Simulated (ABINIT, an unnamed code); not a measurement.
**A GW run on MgO2 (R-3m) in ABINIT, with inputs changed**

A base run on MgO2 (R-3m), then changed inputs.

Main program and level: ABINIT 10.8.3; LDA and many-body steps on it, plane waves.

Most raw output is cut from this account.

**1. The structure**

Symmetry: R-3m, No. 166, trigonal system. The conventional cell has a = 3.210 Å, b = 3.210 Å, c = 10.482 Å, α = 90.00°, β = 90.00°, γ = 120.00°. Nearest to Mg lie 6 O at 2.11 Å. Nearest to O lie 1 O at 1.49 Å and 3 Mg at 2.11 Å. Farther neighbours and most contacts between anions are not listed.

The cell and positions are those that the Materials Project relaxed with its own functionals (PBE, PBE+U or r2SCAN), kept fixed.

**2. Screening, 4×4×4 mesh, 48 bands, screening to 141.5 eV**

This step: ABINIT 10.8.3; RPA screening on LDA, plane waves, norm-conserving pseudopotentials.

The RPA dielectric matrix is built and inverted for each q.

File run.abi:

```
acell 3*1.0 Angstrom
rprim 
  1.604761016024 0.926509204586 3.493978874900
  -1.604761016024 0.926509204586 3.493978874900
  0.000000000000 -1.853018409173 3.493978874900
ntypat 2
znucl 12 8
natom 3
typat 1 2 2
xred 
  0.000000000000 0.000000000000 0.000000000000
  0.428786000000 0.428786000000 0.428786000000
  0.571214000000 0.571214000000 0.571214000000
pp_dirpath "pseudos"
pseudos "Mg.upf, O.upf"
ecut 38
ngkpt 4 4 4
nshiftk 1
shiftk 0 0 0
kptopt 1
chksymbreak 0
istwfk *1
occopt 1
irdwfk 1
optdriver 3
nband 48
ecuteps 5.2
inclvkb 2
awtr 1
symchi 1
indata_prefix "in"
outdata_prefix "out"
tmpdata_prefix "tmp"
```

Launch:

```sh
$ OMP_NUM_THREADS=1 mpirun -n 4 abinit run.abi > log
```

It took 23 s on 4 MPI ranks of Arm Neoverse V1, shared host; peak memory 0.75 GiB.

This step gave:

```
ε∞ with local fields, on this mesh, along the program's q direction : 3.534
the same without local fields                                       : 3.877
plasma frequency                                                    : 31.20 eV
plane waves in the screening matrix                                 : 109
```

Local fields lower ε∞ by 9 %. On a Γ-centred mesh this coarse the value itself is usually too large, while a short band sum pulls it down.

**3. Base**

The self-energy is evaluated for the states that the input lists, and the levels follow from it, in one-shot runs by the linearised quasiparticle equation.

This step: G0W0 on LDA, plane waves, norm-conserving pseudopotentials.

Changes to run.abi since step 2:

```diff
@@ -24,8 +24,17 @@
 irdwfk 1
-optdriver 3
+optdriver 4
 nband 48
+gwcalctyp 0
+ecutsigx 38
+symsigma 1
+nkptgw 2
+kptgw 
+  0.5000000000 0.5000000000 0.5000000000
+  0.0000000000 0.0000000000 0.0000000000
+bdgw 
+  10 13
+  10 13
 ecuteps 5.2
-inclvkb 2
-awtr 1
-symchi 1
+irdscr 1
+ppmodel 1
 indata_prefix "in"
```

Run time: 3.7 s. Hardware: 4 MPI ranks; peak memory 0.68 GiB; 14 s of CPU time.

This step gave:

```yaml
g0w0_gap_on_the_points_computed: 5.012 eV
starting_gap_on_the_mesh: 2.137 eV
k_of_the_valence_top: 0.5, 0.5, 0.5
k_of_the_conduction_bottom: 0.5, 0.5, 0.5
z_at_the_valence_top: 0.793
z_at_the_conduction_bottom: 0.81
least_direct_g0w0_gap_on_the_computed_points: 5.012 eV
```

The gap on the mesh goes from 2.14 eV to 5.01 eV, a correction of +2.88 eV.

**4. Exchange cutoff**

Changes to run.abi since step 3:

```diff
@@ -27,3 +27,3 @@
 gwcalctyp 0
-ecutsigx 38
+ecutsigx 76
 symsigma 1
```

It took 4.1 s on 4 MPI ranks; peak memory 0.54 GiB.

Numbers from this step:

| Quantity | Value |
| --- | --- |
| G0W0 gap on the points computed | 5.013 eV |
| starting gap on the mesh | 2.137 eV |
| k of the valence top | 0.5, 0.5, 0.5 |
| k of the conduction bottom | 0.5, 0.5, 0.5 |
| Z at the valence top | 0.793 |
| Z at the conduction bottom | 0.81 |
| least direct G0W0 gap on the computed points | 5.013 eV |

**5. Another k mesh than the file's**

Changes to run.abi since step 4:

```diff
@@ -16,3 +16,3 @@
 ecut 38
-ngkpt 4 4 4
+ngkpt 5 5 5
 nshiftk 1
@@ -27,3 +27,3 @@
 gwcalctyp 0
-ecutsigx 76
+ecutsigx 38
 symsigma 1
```

Elapsed: 1.6 s, on 4 MPI ranks; peak memory 0.06 GiB.

The run stopped with an error after 1.6 s.

The program's words: Cannot continue, basic dimensions/parameters reported in the header do not agree with input file. Check consistency between the content of the WFK external file and the input file.

The fault put into this input: another k mesh than the file's.

**6. Side by side**

Times are wall times on 4 MPI ranks of Arm Neoverse V1, shared host, good to a factor of about two. A run's time includes the screening step that it read.

```
            run   mesh  bands  screening cutoff (eV)  DFT gap (eV)  gap on the mesh (eV)  direct (eV)  ε∞ used  time
           base  4×4×4     48                  141.5         2.137                 5.012        5.012     3.53  27 s
exchange cutoff  4×4×4     48                  141.5         2.137                 5.013        5.013     3.53  27 s
```

**7. What came out**

```
base            : 5.012 eV
exchange cutoff : 5.013 eV
known limits    : not at the basis limit; coarse k mesh
```

Exchange cutoff: no change against base (keys changed: ecutsigx). Bands and cutoff are finite, so the gap is not at the basis limit. The miss can reach some tenths of an eV and take either sign; the mesh is an error of its own. In the G0W0 runs levels were corrected at 2 k points alone, so a gap called «on the mesh» is the least over those, and an edge elsewhere would be missed. The 4×4×4 mesh is coarse for this cell, which bears on the long-range parts of exchange and screening.

[Paths, hosts, dates, memory and timing lines, banners, echoed tables and standing remarks are left out of the program output.]

[Logs are printed without paths, hosts, clocks, repeated set-up lines and the standing remarks that a program may print on its own settings, such as how far it seeks lower states.]

[Runs of the session that timed out or met a known fault of the program may be left out.]

[Hosts, paths, dates, database ids (printed as entryN), source tags and the programs' standing remarks are cut or masked in the printed files.]

[G0W0 gaps are taken among the corrected bands and points alone; a level outside them can change the order at an edge.]

[Where the unnamed code stands beside ABINIT at settings called matched, ABINIT's density can come from a denser mesh and the files from another edition; pairs whose starting gaps differed by over 0.03 eV were left out, so agreement reads better than it is.]
